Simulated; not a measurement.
# TePb (Fm-3m) under biaxial strain in the (001) plane, part 2 of 3

Aim: how do the optical modes of TePb (Fm-3m) shift and split under this strain?

DFT LDA, scalar-relativistic, plane waves, PAW; PAW set soft_1.

So far. Step 4 (Tight relaxation): The forces vanish by symmetry and the pressure is 0.000 GPa, within the tolerances set. The cell now holds 32.47 Å³/atom.

In doubt: the program warns that the response may not be converged on this k-mesh (step 5), which bears on the force constants and all frequencies.

### 5. Modes at rest

The modes at rest are the reference of the series, and the response to a field gives the dielectric tensor and the Born charges.

input.yaml

```yaml
crystal:
  lattice:
    - [0.0, 3.1901259266, 3.1901259266]
    - [3.1901259266, 0.0, 3.1901259266]
    - [3.1901259266, 3.1901259266, 0.0]
  atoms:
    - { symbol: Te, position: [0.5, 0.5, 0.5] }
    - { symbol: Pb, position: [0.0, 0.0, 0.0] }
kpoints:
  mp_grid: { grid: [20, 20, 20] }
hamiltonian:
  xc: lda
  pseudopotentials: { kind: paw, paw: { folder: soft_1 }, xc_functional: pbe }
scf:
  occupations: { method: fixed }
output:
  eigenvalues: true
phonons:
  method: dfpt
  dielectric: true
  rigid_motions: translations
```

Command:

```bash
$ dft run input.yaml --threads 4 --pin off --max-ram 10240MiB --backend cpu --events-out ev --progress --plain --runs-dir out
```

Numbers of over 12 decimals in the logs are rounded to 6 here.

Output:

```text
[...]
Crystal: 2 atoms, lattice volume = 64.931 Å³
Basis set: ecut = 420 eV, 1243 PW (Γ), exchange–correlation on 64×64×64 points (8 copies of the dense FFT grid, shifted against one another)
Bands: 19, of which v1, the nominal top of the filled ones, is band 15 counted from 1 (14 counted from 0)
Symmetry: 48 space group operations
k-points: 641 of 8000 (irreducible under 8 space group operations, time reversal used)
[...]
SCF iter   1: F=—  HF=-18432.522903 eV  |F-HF|=—  |Δ(HF+E_count)|=         —  Δρ=2.55e-2  dr2=1.14e0  ethr=3.10e-3  ⟨swp⟩=5.0  Hψ=55034  notcnv=0  defer=1180
[...]
SCF iter   9: F=-18432.131796 eV  HF=-18432.131796 eV  |F-HF|=7.28e-12  |Δ(HF+E_count)|=  6.55e-11  Δρ=7.79e-8  dr2=3.08e-12  ethr=1.00e-12  ⟨swp⟩=11.2  Hψ=89585  notcnv=0
SCF 1 converged in 9 iterations: F = -18432.131796 eV  dr2 = 3.08e-12
[...]
NSCF: frozen V_eff on 1 k-points
DFPT response loops at Γ: preconditioner auto → none (the input reference at scf.mixing.eps_inf says where Resta's filter doesn't serve); β = 0.50; Broyden in place of MSR1
── the response to a field inside a basis, on 20×20×20 k-points: an SCF that follows is theirs, and a resumed run solves both again ──
Bands: 16, of which v1, the nominal top of the filled ones, is band 15 counted from 1 (14 counted from 0)
k-points: 770 of 8000 (irreducible under 12 space group operations)
[...]
Eigensolver: Dense (770 Hₖ)
SCF iter   1: F=—  HF=-18432.122584 eV  |F-HF|=—  |Δ(HF+E_count)|=         —  Δρ=1.26e-4  dr2=2.17e-6  ethr=1.00e-1
[...]
SCF iter   3: F=-18432.122584 eV  HF=-18432.122584 eV  |F-HF|=2.68e-8  |Δ(HF+E_count)|=   2.29e-7  Δρ=1.04e-5  dr2=5.13e-8  ethr=1.56e-9
SCF 1 converged in 3 iterations: F = -18432.122584 eV  dr2 = 5.13e-8
[...]
WARN: field response: ε∞ stands inside a basis, on 20×20×20 points; the force constants stand on the 20×20×20 k-mesh, whose period is 13.26 times the interband length at k = (0.0000, 0.0000, -0.5000), direct gap 0.576 eV, under 14: take them and everything formed from them as unconverged, and compare with a denser kpoints.mp_grid
SCF converged after 9 iterations
Free energy (F): -18432.131796 eV
[...]
Internal energy: -18432.131796 eV  (E = F + TS)
E sigma→0 (E₀):  -18432.131796 eV
Fermi energy:    9.052295 eV
[...]
--- Band table (eV; the first three rows and the last of 641) ---
  k-point 0: bands = [... 11 lower, 3.4107, 7.5833, 7.5833, 7.5833, 13.1015, 13.1015, 13.1015, 14.8275]
  k-point 1: bands = [... 11 lower, 3.3273, 7.5901, 7.5901, 7.6334, 12.9364, 12.9842, 12.9842, 14.7549]
  k-point 2: bands = [... 11 lower, 3.0937, 7.6107, 7.6107, 7.7680, 12.5377, 12.6814, 12.6814, 14.6427]
  k-point 640: bands = [... 11 lower, 0.8369, 5.0067, 5.0067, 8.6620, 10.6186, 14.2567, 14.2567, 15.9553]
--- Phonons (Γ-DFPT): 2 representative perturbations + reference, on 641 of 8000 k-points (Σ response iterations 6) ---
  k mesh reduced under 8 symmetry operations, with k and −k counted as one. Each operation leaves every solved perturbation unchanged. A smaller set is not considered because the run solves the response to a homogeneous field
  ASR residual: 9.343e-5 → 0.000e0 eV/Å²; symmetrization residual: 6.314e-6 eV/Å²
  ASR residual per site (eV/Å²): 2.23e-5 9.34e-5
  Γ frequencies (cm⁻¹): 0.00 0.00 0.00 47.46 47.46 47.46
  ε∞ (high-frequency dielectric tensor):
       32.784196     0.000000     0.000000
        0.000000    32.784196     0.000000
        0.000000     0.000000    32.784196
  ε⁰ (static dielectric tensor: ions relaxed, cell fixed):
      189.196621    -0.000000     0.000000
       -0.000000   189.196621     0.000000
        0.000000     0.000000   189.196621
  ε⁰ − ε∞ (ionic part):
      156.412426    -0.000000     0.000000
       -0.000000   156.412426     0.000000
        0.000000     0.000000   156.412426
  softest optical mode at Γ: 47.46 cm⁻¹; the repairs (sum rule, projections) moved no ω² at Γ by more than (0.45 cm⁻¹)²
  Born effective charges Z* (e; rows j = field, columns β = displacement):
    site 0:
        -6.05909   -0.00000   -0.00000
         0.00000   -6.05909   -0.00000
        -0.00000    0.00000   -6.05909
    site 1:
         6.05909    0.00000    0.00000
        -0.00000    6.05909    0.00000
         0.00000   -0.00000    6.05909
  Z* charge neutrality: 6.717e-3 e pre-enforcement
  solved inside a basis spanned on kpoints, on 20×20×20 k-points, its susceptibility summed on 24×24×24: ε∞ is read to err by 1.2e-1, Z* by 2.7e-2 e (field_mesh: kpoints solves on kpoints); Z* is corrected for what the basis lacks
  optical modes at Γ without the LO–TO term, one row a degenerate level:
      ω (cm⁻¹)  modes    IR ((D/Å)²/amu)
         47.46      3            32.1768
  optical modes at Γ + LO–TO along q̂ = [1.0000, 0.0000, 0.0000]:
      ω (cm⁻¹)  modes    IR ((D/Å)²/amu)
         47.46      2            21.4512
        114.01      1            10.7256
  optical modes at Γ + LO–TO along q̂ = [0.0000, 1.0000, 0.0000]:
      ω (cm⁻¹)  modes    IR ((D/Å)²/amu)
         47.46      2            21.4512
        114.01      1            10.7256
  optical modes at Γ + LO–TO along q̂ = [0.0000, 0.0000, 1.0000]:
      ω (cm⁻¹)  modes    IR ((D/Å)²/amu)
         47.46      2            21.4512
        114.01      1            10.7256
```

Run time: 6.1 min. Hardware: 4 threads of Arm Neoverse N1, shared host; peak memory 3.1 GiB.

Reading the cycles: dr2 is the Hartree energy of the density residual (eV), the measure of convergence; HF is the Harris–Foulkes estimate of the energy, which meets the free energy F at convergence.

This step gave:

```yaml
sum_rule_residual_before_enforcement: 9.34e-5 eV/Å²
miss_of_the_charge_sum_rule: 0.006717 e
estimated_error_of_the_dielectric_tensor: 0.1229
estimated_error_of_the_born_charges: 0.02664 e
point_group: m-3m
highest_optical_mode_at_the_zone_centre_no_lo_to_term: 47.46 cm⁻¹
lowest_optical_zone_centre_mode: 47.46 cm⁻¹
mean_high_frequency_dielectric_constant: 32.78
largest_born_charge_third_of_the_trace: -6.059 e
mean_static_dielectric_constant: 189.2
top_of_the_zone_centre_spectrum_with_the_field: 114.0 cm⁻¹
```

Without the LO-TO term. Patterns of degenerate modes are one choice out of their space. The modes at Γ (shares of kinetic energy by element, %):

| mode | frequency (cm⁻¹) | symmetry | Te % | Pb % |
| --- | --- | --- | --- | --- |
| 1 | 0.0 | acoustic | 38 | 62 |
| 2 | 0.0 | acoustic | 38 | 62 |
| 3 | 0.0 | acoustic | 38 | 62 |
| 4 | 47.5 | T1u | 62 | 38 |
| 5 | 47.5 | T1u | 62 | 38 |
| 6 | 47.5 | T1u | 62 | 38 |

Displacements in mode 6 (47.5 cm⁻¹), the largest set to 1:
```
Te1  0.00 -0.03  1.00
Pb2  0.00  0.02 -0.62
```

Optical modes at the zone centre, without and with the macroscopic field of the longitudinal modes; each column is sorted by frequency, so a row need not hold one and the same mode. Modes with and without the field, by row:

| rank among optical modes | no field (cm⁻¹) | q along (1, 0, 0) (cm⁻¹) |
| --- | --- | --- |
| 1 | 47.5 | 47.5 |
| 2 | 47.5 | 47.5 |
| 3 | 47.5 | 114 |

Born charge (rows field, columns displacement) (e), principal values of the symmetric part by kind of site:

```csv
atom,atoms with these values,low,middle,high,mean
Te1,1,-6.06,-6.06,-6.06,-6.06
Pb2,1,6.06,6.06,6.06,6.06
```

In full for Pb2:

```
6.06 0.00 0.00
0.00 6.06 0.00
0.00 0.00 6.06
```

High-frequency dielectric tensor:

```
32.78  0.00  0.00
 0.00 32.78  0.00
 0.00  0.00 32.78
```

Static dielectric tensor (ions relaxed, fixed cell):

```
189.2   0.0   0.0
  0.0 189.2   0.0
  0.0   0.0 189.2
```

Transverse modes. Infrared lines, with heights relative to the strongest:

```
position (cm⁻¹)  label  relative intensity
             48    T1u                 100
```

Before it was imposed, the acoustic sum rule was missed by 9.3e-5 eV/Å² and the charge sum rule by 0.0067 e. Small misses are needed for a sound result but don't prove that mesh and cutoff are converged. The lowest optical mode is real, 47.5 cm⁻¹.

The log warns of the k mesh: “the force constants stand on the 20×20×20 k-mesh, whose period is 13.26 times the interband length at k = (0.0000, 0.0000, -0.5000), direct gap 0.576 eV, under 14: take them and everything formed from them as unconverged”. So the frequencies of this run count as unconverged too.

### 6. Relaxation of a member: biaxial strain of +2 % in the (001) plane

The cell takes a biaxial strain of +2 % in the (001) plane. The strained lengths are held, while the rest of the cell and the atoms relax.

input.yaml, the sections that differ from step 5:

```yaml
crystal:
  lattice:
    - [0.0, 3.2539284452, 3.18795872]
    - [3.2539284452, 0.0, 3.18795872]
    - [3.2539284452, 3.2539284452, 0.0]
  atoms:
    - { symbol: Te, position: [0.5, 0.5, 0.5] }
    - { symbol: Pb, position: [0.0, 0.0, 0.0] }
  conventional_axes: [[-1, 1, 1], [1, -1, 1], [1, 1, -1]]
scf:
  occupations: { method: gaussian, width: 0.02 }
output:
  forces: true
  stress: true
  eigenvalues: true
relax:
  adjacent_minimum: "off"
  f_tol: 0.001
  max_steps: 60
  cell: { stress_tol: 0.01, fix: [a, b, gamma] }
# kpoints, hamiltonian: as in step 5
# phonons: removed
```

Output:

```text
[...]
Crystal: 2 atoms, lattice volume = 67.509 Å³
Basis set: ecut = 420 eV, 1323 PW (Γ)
Bands: 19, of which v1, the nominal top of the filled ones, is band 15 counted from 1 (14 counted from 0)
Symmetry: 16 space group operations
[...]
k-points: 641 of 8000
[...]
k-point 640: bands = [... 11 lower, 0.9321, 3.9105, 5.6148, 5.6148, 11.6840, 13.7695, 13.7695, 15.2484]
--- Relaxed structure (3 steps of the walk, 3 accepted, 1 SCFs on fresh bases) ---
[...]
cell:  # Å, volume = 67.4596 Å³
    - [0.0, 3.2539284452, 3.185648]
    - [3.2539284452, 0.0, 3.185648]
    - [3.2539284452, 3.2539284452, 0.0]
  atoms:
    - { symbol: Te, position: [0.5, 0.5, 0.5] }
    - { symbol: Pb, position: [0, 0, 0] }
[key lines of the parts left out:]
SCF converged after 6 iterations
Free energy (F): -18432.110603 eV
Fermi energy:    8.749643 eV
P = ⅓ Tr σ = -1.6449 GPa (-16.449 kbar)
```

The job ended after 75 s (4 threads; peak memory 0.92 GiB; 4.9 min of CPU time).

Little changed from the start: no atom moved by 0.005 Å and no cell edge by 0.1 %.

Numbers from this step:

| Item | Value |
| --- | --- |
| pressure | -1.645 GPa |
| gap on the k-mesh | 0.6333 eV |
| volume per atom | 33.73 Å³ |

The forces vanish by symmetry.

### 7. Modes of this member: biaxial strain of +2 % in the (001) plane

The zone-centre modes follow for biaxial strain of +2 % in the (001) plane, with the response to a field.

input.yaml, the sections that differ from step 6:

```yaml
crystal:
  lattice:
    - [0.0, 3.2539284452, 3.1856475317]
    - [3.2539284452, 0.0, 3.1856475317]
    - [3.2539284452, 3.2539284452, 0.0]
  atoms:
    - { symbol: Te, position: [0.5, 0.5, 0.5] }
    - { symbol: Pb, position: [0.0, 0.0, 0.0] }
scf:
  occupations: { method: fixed }
output:
  eigenvalues: true
phonons:
  method: dfpt
  dielectric: true
  rigid_motions: translations
# kpoints, hamiltonian: as in step 6
# relax: removed
```

Output:

```text
[...]
Crystal: 2 atoms, lattice volume = 67.460 Å³
Basis set: ecut = 420 eV, 1323 PW (Γ), exchange–correlation on 64×64×64 points (8 copies of the dense FFT grid, shifted against one another)
Bands: 19, of which v1, the nominal top of the filled ones, is band 15 counted from 1 (14 counted from 0)
Symmetry: 16 space group operations
k-points: 2112 of 8000 (irreducible under 2 space group operations, time reversal used)
[...]
SCF iter   1: F=—  HF=-18432.535276 eV  |F-HF|=—  |Δ(HF+E_count)|=         —  Δρ=2.57e-2  dr2=1.26e0  ethr=3.10e-3  ⟨swp⟩=5.0  Hψ=179615  notcnv=0  defer=4003
[...]
SCF iter   8: F=-18432.110604 eV  HF=-18432.110604 eV  |F-HF|=1.46e-11  |Δ(HF+E_count)|=   2.04e-9  Δρ=1.63e-7  dr2=1.23e-11  ethr=1.00e-12  ⟨swp⟩=10.2  Hψ=340169  notcnv=0
SCF 1 converged in 8 iterations: F = -18432.110604 eV  dr2 = 1.23e-11
[...]
the response loops of the zone centre start from zero, take more passes and end by a threshold: the memory limit or budget leaves too little room for the subspace of the ground state's own states beside the solves, or none could be made (phonons.method)
[...]
Bands: 16, of which v1, the nominal top of the filled ones, is band 15 counted from 1 (14 counted from 0)
k-points: 2100 of 8000 (irreducible under 4 space group operations)
[...]
Eigensolver: Dense (2100 Hₖ)
SCF iter   1: F=—  HF=-18432.104091 eV  |F-HF|=—  |Δ(HF+E_count)|=         —  Δρ=1.20e-4  dr2=1.96e-6  ethr=1.00e-1
[...]
SCF iter   3: F=-18432.104092 eV  HF=-18432.104092 eV  |F-HF|=1.09e-8  |Δ(HF+E_count)|=   2.34e-7  Δρ=8.80e-6  dr2=2.88e-8  ethr=1.43e-9
SCF 1 converged in 3 iterations: F = -18432.104092 eV  dr2 = 2.88e-8
[...]
SCF converged after 8 iterations
Free energy (F): -18432.110604 eV
[...]
Internal energy: -18432.110604 eV  (E = F + TS)
E sigma→0 (E₀):  -18432.110604 eV
Fermi energy:    8.433005 eV
[...]
--- Band table (eV; the first three rows and the last of 2112) ---
  k-point 0: bands = [... 11 lower, 2.6930, 6.9632, 7.1788, 7.1788, 12.2736, 12.2736, 12.7690, 14.2485]
  k-point 1: bands = [... 11 lower, 2.6205, 6.9859, 7.1834, 7.2060, 12.1348, 12.1682, 12.6354, 14.2089]
  k-point 2: bands = [... 11 lower, 2.4153, 7.0379, 7.1975, 7.2919, 11.7844, 11.8935, 12.3060, 14.1135]
  k-point 2111: bands = [... 11 lower, 0.9321, 3.9105, 5.6148, 5.6148, 11.6840, 13.7695, 13.7695, 15.2484]
[...]
ASR residual: 2.632e-4 → 0.000e0 eV/Å²; symmetrization residual: 2.200e-4 eV/Å²
  ASR residual per site (eV/Å²): 2.63e-4 1.56e-4
  Γ frequencies (cm⁻¹): 0.00 0.00 0.00 11.09 11.09 48.74
  ε∞ (high-frequency dielectric tensor):
       30.027385     0.000000     0.000000
        0.000000    30.027385     0.000000
        0.000000     0.000000    31.985469
  ε⁰ (static dielectric tensor: ions relaxed, cell fixed):
     2553.310886     0.000000     0.000000
        0.000000  2553.310886     0.000000
        0.000000     0.000000   187.280316
  ε⁰ − ε∞ (ionic part):
     2523.283502     0.000000     0.000000
        0.000000  2523.283502     0.000000
        0.000000     0.000000   155.294847
[...]
Born effective charges Z* (e; rows j = field, columns β = displacement):
    site 0:
        -5.79851    0.00000    0.00000
         0.00000   -5.79851    0.00000
         0.00000    0.00000   -6.31970
    site 1:
         5.79851    0.00000    0.00000
         0.00000    5.79851    0.00000
         0.00000    0.00000    6.31970
  Z* charge neutrality: 6.154e-3 e pre-enforcement
[...]
optical modes at Γ without the LO–TO term, one row a degenerate level:
      ω (cm⁻¹)  modes    IR ((D/Å)²/amu)
         11.09      2            19.6458
         48.74      1            11.6681
  optical modes at Γ + LO–TO along q̂ = [1.0000, 0.0000, 0.0000]:
      ω (cm⁻¹)  modes    IR ((D/Å)²/amu)
         11.09      1             9.8229
         48.74      1            11.6681
        102.30      1             9.8229
  optical modes at Γ + LO–TO along q̂ = [0.0000, 1.0000, 0.0000]:
      ω (cm⁻¹)  modes    IR ((D/Å)²/amu)
         11.09      1             9.8229
         48.74      1            11.6681
        102.30      1             9.8229
  optical modes at Γ + LO–TO along q̂ = [0.0000, 0.0000, 1.0000]:
      ω (cm⁻¹)  modes    IR ((D/Å)²/amu)
         11.09      2            19.6458
        117.94      1            11.6681
```

The job ended after 28 min (4 threads; peak memory 8.5 GiB).

Numbers from this step:

- sum-rule residual before enforcement: 2.63e-4 eV/Å²
- miss of the charge sum rule: 0.006154 e
- estimated error of the dielectric tensor: 0.1195
- estimated error of the Born charges: 0.02884 e
- point group: 4/mmm
- highest optical mode at the zone centre (no LO-TO term): 48.74 cm⁻¹
- lowest optical zone-centre mode: 11.09 cm⁻¹
- mean high-frequency dielectric constant: 30.68
- largest Born charge (third of the trace): -5.972 e
- mean static dielectric constant: 1765
- top of the zone-centre spectrum with the field: 117.9 cm⁻¹

Without the LO-TO term. Patterns of degenerate modes are one choice out of their space. The modes at Γ (shares of kinetic energy by element, %):

| mode | frequency (cm⁻¹) | symmetry | Te % | Pb % |
| --- | --- | --- | --- | --- |
| 1 | 0.0 | acoustic | 38 | 62 |
| 2 | 0.0 | acoustic | 38 | 62 |
| 3 | 0.0 | acoustic | 38 | 62 |
| 4 | 11.1 | Eu | 62 | 38 |
| 5 | 11.1 | Eu | 62 | 38 |
| 6 | 48.7 | A2u | 62 | 38 |

Transverse modes. Infrared lines, with heights relative to the strongest:

```csv
position (cm⁻¹),label,relative intensity
11,Eu,100
49,A2u,59
```

Without the LO-TO term the lowest optical mode is real, 11.1 cm⁻¹, and the highest lies at 48.7 cm⁻¹.

Between step 5 and this run (strain 2 %) the value for the mean high-frequency dielectric constant moves from 32.8 to 30.7 (-6 %).

### 8. Relaxation of a member: biaxial strain of -2 % in the (001) plane

The cell takes a biaxial strain of -2 % in the (001) plane. The strained lengths are held, while the rest of the cell and the atoms relax.

input.yaml, the sections that differ from step 7:

```yaml
crystal:
  lattice:
    - [0.0, 3.126323408, 3.1921280198]
    - [3.126323408, 0.0, 3.1921280198]
    - [3.126323408, 3.126323408, 0.0]
  atoms:
    - { symbol: Te, position: [0.5, 0.5, 0.5] }
    - { symbol: Pb, position: [0.0, 0.0, 0.0] }
  conventional_axes: [[-1, 1, 1], [1, -1, 1], [1, 1, -1]]
scf:
  occupations: { method: gaussian, width: 0.02 }
output:
  forces: true
  stress: true
  eigenvalues: true
relax:
  adjacent_minimum: "off"
  f_tol: 0.001
  max_steps: 60
  cell: { stress_tol: 0.01, fix: [a, b, gamma] }
# kpoints, hamiltonian: as in step 7
# phonons: removed
```

Output:

```text
[...]
Crystal: 2 atoms, lattice volume = 62.399 Å³
Basis set: ecut = 420 eV, 1243 PW (Γ)
Bands: 19, of which v1, the nominal top of the filled ones, is band 15 counted from 1 (14 counted from 0)
Symmetry: 16 space group operations
[...]
k-points: 641 of 8000
[...]
k-point 640: bands = [... 11 lower, 2.3181, 4.6237, 6.5080, 6.5080, 12.7329, 15.4667, 15.4667, 16.5804]
--- Relaxed structure (3 steps of the walk, 3 accepted, 1 SCFs on fresh bases) ---
[...]
cell:  # Å, volume = 62.4359 Å³
    - [0, 3.126323408, 3.194011]
    - [3.126323408, 0, 3.194011]
    - [3.126323408, 3.126323408, 0]
  atoms:
    - { symbol: Te, position: [0.5, 0.5, 0.5] }
    - { symbol: Pb, position: [0, 0, 0] }
[key lines of the parts left out:]
SCF converged after 5 iterations
Free energy (F): -18432.106995 eV
Fermi energy:    9.974844 eV
P = ⅓ Tr σ = 2.1618 GPa (21.618 kbar)
```

Run time: 70 s. Hardware: 4 threads; peak memory 0.88 GiB.

Little changed from the start: no atom moved by 0.005 Å and no cell edge by 0.1 %.

Numbers from this step:

```
pressure          : 2.162 GPa
gap on the k-mesh : 0.4542 eV
volume per atom   : 31.22 Å³
```

The forces vanish by symmetry.

[end of part 2 of 3]

[Logs are printed without paths, hosts, clocks, repeated set-up lines and the standing remarks that a program may print on its own settings, such as how far it seeks lower states.]

[Hosts, paths, dates, database ids (printed as entryN), source tags and the programs' standing remarks are cut or masked in the printed files.]
